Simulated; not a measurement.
# Si3N4 (P6_3/m): V_Si, q = −1, part 2 of 2

Wanted: the geometry of V_Si at charge −1 in Si3N4 (P6_3/m), and the states that it brings. We take a cell of 126 host atoms with 1 Si taken out.

Plane-wave PAW DFT, PBEsol; relaxation and single points of a defect supercell at fixed charge in a uniform background.

So far: Set-up; Relaxing the atoms, PBEsol.

### 3. Single point

Level of this step: plane-wave PAW DFT, PBEsol; single point of a charged defect supercell on the structure relaxed with PBEsol; PAW set soft_1.

Defect states can disperse in a cell of this size, so the energy is taken again at a 2×2×2 shifted mesh, on the relaxed structure. This run also reports how far each state near the gap is spread, and the spin density at the nuclei.

The sampling is now a 2×2×2 shifted mesh.

Contents of qm1_M3.point/input.yaml:

```yaml
crystal:
  checkpoint: "../qm1_M3.relax.run"
  host: checkpoint
total_charge: -1
basis:
  ecutwfc: 420
  xc_grid: 2
hamiltonian:
  xc: pbesol
  pseudopotentials: { kind: paw, paw: { folder: soft_1 }, xc_functional: pbe }
kpoints:
  mp_grid: { grid: [2, 2, 2], shift: [0.5, 0.5, 0.5] }
magnetization:
  spin_polarized: true
  initial_magnetization: 3
  spin_locking: { lock_magnetization: hard }
scf:
  occupations: { method: fermi_dirac, width: 0.01 }
  max_iter: 100
output:
  forces: true
  eigenvalues: true
  charged_corrections:
    epsilon: [4.29, 4.29, 4.37]
    static_epsilon: [8.29, 8.29, 8.25]
    defect_position: [0.352834, 0.473222, 0.583333]
  eigenstates: { localisation: true }
  populations: true
  efg: {}
checkpoint:
  read: "../qm1_M3.relax.run"
  write: "../qm1_M3.point.run"
  compress: false
  write_wavefunctions: false
  write_every: 100000
```

The run is started by

```sh
$ dft run input.yaml --threads 4 --pin off --max-ram 15073MiB --backend cpu --events-out ev --progress --plain --runs-dir out
```

Numbers of over 12 decimals in the logs are rounded to 6 here.

The log of the run:

```text
[...]
crystal.checkpoint: the structure is that of <dir>, a `relax` run, at its step 8: its result, under pbesol at a charge of -1 e; 125 atoms read, 0 with a starting moment; crystal.structure_sha256 for this input is
[...]
Crystal: 125 atoms, lattice volume = 1318.628 Å³
Basis set: ecut = 420 eV, 25805 PW (Γ), exchange–correlation on 180×180×120 points (8 copies of the dense FFT grid, shifted against one another)
Bands: 413, of which v1, the nominal top of the filled ones, is band 287 counted from 1 (286 counted from 0)
Symmetry: 1 space group operations
[...]
k-points: 4 of 8 (time reversal used)
[...]
Starting moments: Σ|m| = 3 μB on 125 of 125 sites; this step starts from the density that it was given
[...]
SCF iter  10: F=-60322.864482 eV  HF=-60322.864482 eV  |F-HF|=6.95e-9  |Δ(HF+E_count)|=   1.36e-8  Δρ=5.76e-7 (↑3.04e-7 ↓5.76e-7)  dr2=9.74e-9  dr2_m=7.28e-10  M=3.000 μB ∫|m|=3.156 μB  ethr=5.94e-12  ⟨swp⟩=3.0  Hψ=7388  notcnv=0
SCF 1 converged in 10 iterations: F = -60322.864482 eV  dr2 = 9.74e-9
[...]
SCF converged after 10 iterations
Stability checked in part: among states of this total moment the steps that led to this state did not find it unstable. No probe was made; neither looks for a lower state of another moment (fixed_total_moment; see scf.lower_state_search)
Magnetization: 3.0000 μB (288.0000 up, 285.0000 down)
Absolute magnetization: 3.1589 μB (∫|ρ↑−ρ↓|, with the PAW one-centre terms)
[...]
Per-site moments (μB) at R_I (Å): [(0.000160452, 0.714694), (0.00152853, 0.688665), (0.000164286, 0.714295), [... 122 left out ...]
Free energy (F): -60322.864482 eV
[...]
Internal energy: -60322.864481 eV  (E = F + TS)
E sigma→0 (E₀):  -60322.864481 eV
Entropy (-TS):   -0.000001 eV (-0.000 meV/atom)
Fermi energy:    8.113755 (↑ 10.169726, ↓ 8.113754) eV
[...]
--- Forces (eV/Å), atoms counted from 1 ---
  atom   1  Si     0.01288620     0.00077384     0.00544369
  atom   2  Si    -0.00021671     0.01755348     0.01375666
  [... 43 atoms left out ...]
  atom  46  Si     0.00440802    -0.02687552     0.00207126
  [... 4 atoms left out ...]
  atom  51  Si     0.01174786     0.03655988    -0.00029422
  [... 3 atoms left out ...]
  atom  55  Si    -0.02230311    -0.01263729     0.00177424
  [... 5 atoms left out ...]
  atom  61  N      0.01320263    -0.02056285    -0.01108607
  [... 4 atoms left out ...]
  atom  66  N     -0.02195677     0.00664525    -0.00812034
  [... 3 atoms left out ...]
  atom  70  N      0.01118993     0.00338753    -0.02209573
  [... 14 atoms left out ...]
  atom  85  Si    -0.00203548     0.01001990    -0.00338136
  [... 2 atoms left out ...]
  atom  88  Si     0.00255408    -0.03612476    -0.00807493
  [... 23 atoms left out ...]
  atom 112  N      0.00883374     0.00465292     0.01796125
  [... 13 atoms left out ...]
  max |Σ_I F_I| component: 1.22e-5 eV/Å
--- PAW observables at the nuclei: V_zz in 10²¹ V/m², potentials from the cell's mean, atoms counted from 1 ---
  [... 2 lines on atoms farther from the defect left out ...]
  atom   2  Si V_zz =    -2.766380   η = 0.2816   by run symmetry: allowed
            electrostatic potential = -1360.200925 V   contact ρ = 12820.683961 e/Å³   contact ρ_s (e/Å³): all electrons -0.149942, valence -0.145093
  [... 86 lines on atoms farther from the defect left out ...]
  atom  46  Si V_zz =    -2.374827   η = 0.4448   by run symmetry: allowed
[...]
atom  51  Si V_zz =    +2.641197   η = 0.5423   by run symmetry: allowed
[...]
atom  55  Si V_zz =    -1.817795   η = 0.0498   by run symmetry: allowed
[...]
atom  61  N  V_zz =    +2.336781   η = 0.2075   by run symmetry: allowed
[...]
atom  66  N  V_zz =    +3.793272   η = 0.8700   by run symmetry: allowed
[...]
atom  70  N  V_zz =    -2.217813   η = 0.9211   by run symmetry: allowed
[...]
atom  85  Si V_zz =    -2.733264   η = 0.2835   by run symmetry: allowed
[...]
atom  88  Si V_zz =    -2.317635   η = 0.4716   by run symmetry: allowed
[...]
atom 112  N  V_zz =    -2.430692   η = 0.9595   by run symmetry: allowed
[...]
F Makov-Payne    = n/a  (the rows are of the electrons' constant alone; dft place-levels tells what screens the charge)
[...]
--- Band table (eV; the first three rows and the last of 8) ---
[...]
[... further k-points left out ...]
--- Löwdin populations: 125 sites ---
  site symbol       q [e]    m [muB]
     0     Si      2.6495     0.0000
     1     Si      2.6625    -0.0109
  [... 43 atoms left out ...]
    45     Si      2.6666    -0.0082
  [... 4 atoms left out ...]
    50     Si      2.6601    -0.0144
  [... 3 atoms left out ...]
    54     Si      2.6572    -0.0149
  [... 5 atoms left out ...]
    60      N      5.6166     0.8204
  [... 4 atoms left out ...]
    65      N      5.7144     0.5473
  [... 3 atoms left out ...]
    69      N      5.7612     0.4863
  [... 14 atoms left out ...]
    84     Si      2.6619    -0.0112
  [... 2 atoms left out ...]
    87     Si      2.6662    -0.0086
  [... 23 atoms left out ...]
   111      N      5.7570     0.4970
  [... 13 atoms left out ...]
  spilling = 0.014203 (of n_electrons = 573.000000)
```

It took 7.9 min on 4 threads of Arm Neoverse V2, shared host; peak memory 9.8 GiB; 30 min of CPU time.

Under PBEsol at a 2×2×2 shifted mesh the largest force component on this structure is 0.04 eV/Å.

From eigenstates.tsv, first k-point; energies on the run's zero. The participation number counts the atoms that a state is spread over, of 125; bands count from 0.

| spin | band | energy (eV) | occupation | participation | largest share on | share |
| --- | --- | --- | --- | --- | --- | --- |
| down | 279 | 7.531 | 1.00 | 32.2 | N105 | 0.08 |
| down | 280 | 7.592 | 1.00 | 35.4 | N63 | 0.09 |
| down | 281 | 7.609 | 1.00 | 33.3 | N66 | 0.12 |
| down | 282 | 7.788 | 1.00 | 16.7 | N112 | 0.16 |
| down | 283 | 7.865 | 1.00 | 8.6 | N112 | 0.23 |
| down | 284 | 7.996 | 1.00 | 13.0 | N70 | 0.15 |
| down | 285 | 8.235 | 0.00 | 5.3 | N61 | 0.40 |
| down | 286 | 8.333 | 0.00 | 8.9 | N61 | 0.19 |
| down | 287 | 8.422 | 0.00 | 7.9 | N66 | 0.24 |
| down | 288 | 12.448 | 0.00 | 90.8 | Si3 | 0.02 |
| down | 289 | 12.546 | 0.00 | 107.0 | Si52 | 0.02 |
| up | 282 | 7.488 | 1.00 | 24.3 | N70 | 0.14 |
| up | 283 | 7.528 | 1.00 | 36.3 | N112 | 0.10 |
| up | 284 | 7.576 | 1.00 | 27.7 | N112 | 0.07 |
| up | 285 | 7.625 | 1.00 | 41.7 | N105 | 0.06 |
| up | 286 | 7.706 | 1.00 | 31.3 | N112 | 0.07 |
| up | 287 | 7.827 | 1.00 | 18.4 | N70 | 0.14 |
| up | 288 | 12.442 | 0.00 | 91.0 | Si3 | 0.02 |
| up | 289 | 12.536 | 0.00 | 107.3 | Si52 | 0.02 |
| up | 290 | 12.555 | 0.00 | 86.3 | Si99 | 0.03 |
| up | 291 | 12.717 | 0.00 | 75.3 | Si98 | 0.03 |
| up | 292 | 12.770 | 0.00 | 85.6 | Si87 | 0.03 |

Under PBEsol at the first k-point of a 2×2×2 shifted mesh, the highest filled state is spin down, spread over 13 of 125 atoms, and the lowest empty one, 0.24 eV above it, is spin down, spread over 5 of 125 atoms.

Löwdin populations of the atoms near the centre, and their excess over far atoms of the same element, which can also hold differences between inequivalent host sites (the log counts sites from 0):

| atom | distance from the centre (Å) | electrons | excess |
| --- | --- | --- | --- |
| N61 | 1.78 | 5.617 | -0.290 |
| N70 | 1.82 | 5.761 | -0.146 |
| N112 | 1.82 | 5.757 | -0.150 |
| N66 | 1.83 | 5.714 | -0.193 |
| Si85 | 2.87 | 2.662 | 0.012 |
| Si2 | 2.87 | 2.663 | 0.013 |
| Si51 | 2.95 | 2.660 | 0.011 |
| Si55 | 2.99 | 2.657 | 0.008 |

The largest moments in the atoms' spheres: N61 0.54, N66 0.35, N112 0.31, N70 0.30, N75 0.05, N118 0.04 μB.

Contact couplings A = (2/3) μ0 ge μB gN μN ρs / (2S h), for each element's most abundant magnetic isotope:

| atom | isotope | distance from the centre (Å) | contact spin density (e/Å³) | A (MHz) |
| --- | --- | --- | --- | --- |
| N61 | 14N | 1.78 | 1.42 | 22.6 |
| N112 | 14N | 1.82 | 0.827 | 13.2 |
| N70 | 14N | 1.82 | 0.813 | 13.0 |
| N66 | 14N | 1.83 | 0.667 | 10.7 |
| Si51 | 29Si | 2.95 | -0.164 | 7.2 |
| Si85 | 29Si | 2.87 | -0.153 | 6.7 |
| Si2 | 29Si | 2.87 | -0.150 | 6.6 |
| Si48 | 29Si | 3.04 | -0.137 | 6.0 |
| Si90 | 29Si | 3.04 | -0.136 | 6.0 |
| Si55 | 29Si | 2.99 | -0.114 | 5.0 |

From the caveats of place-levels on the PBEsol run of this state at a 2×2×2 shifted mesh, each cut to its opening words:

- charge −1 (3 μB): it parts from the run at its places by a charge that spreads by about 3.4 Å along one vector (1.5 Å or more is wide), by its potential at epsilon [4.29, 4.29, [...]

### 4. Outcome

* charge: −1
* total moment: 3.00 μB, locked in the input
* energy gained in the first finished relaxation of this state as set up: 5.17 eV, from the randomly displaced start
* largest displacement from the ideal sites: 0.18 Å
* atoms nearest to the centre: N 1.78, N 1.82, N 1.82, N 1.83, Si 2.87, Si 2.87 Å
* correction by place-levels, image charge and alignment (PBEsol): 0.39 eV
* highest filled state at the first k-point: spin down, spread over 13 of 125 atoms
* lowest empty state at the first k-point: 0.24 eV above it, spin down, spread over 5 of 125 atoms
* largest moment in an atom's sphere: 0.54 μB on N61
* largest contact hyperfine coupling: 23 MHz (14N, N61)

**Reading.** At charge −1 the cell relaxes by 5.17 eV from its start (a figure that depends in part on that start) in its first finished relaxation; after the last one (PBEsol) atoms stand up to 0.18 Å from the ideal sites; at the first k-point the highest filled state is spread over 13 of 125 atoms and the lowest empty one lies 0.24 eV above it. place-levels (PBEsol) holds charge −1 at 3 μB (lowest) and 1 μB (0.07 eV over the lowest), and puts (0/−1) at 0.16 eV and (−1/−2) at 0.97 eV above the valence top, with a gap of 4.19 eV. The energy fell by 5.167 eV from the randomly displaced start; against the sites as typed, N66 ends farthest off, by 0.18 Å, once the mean shift is taken out. Against a neutral run at the same places, place-levels reads the difference in charge as wide (3.43 Å where it is widest against the cell, wide from 1.51 Å); the carrier so read can be that of either run. What this leaves open: the images are only 8.7 Å apart; PBEsol makes the gap too small and tends to spread out bound carriers.

[Logs are printed without paths, hosts, clocks, repeated set-up lines and the standing remarks that a program may print on its own settings, such as how far it seeks lower states.]

[Hosts, paths, dates, database ids (printed as entryN), source tags and the programs' standing remarks are cut or masked in the printed files.]

[A defect's name tells the site on which it was built; relaxed atoms can leave that site.]

[For some hosts the program warned that the k-mesh of the response run may be too coarse for force constants and the static dielectric constant; such warnings are not shown here.]
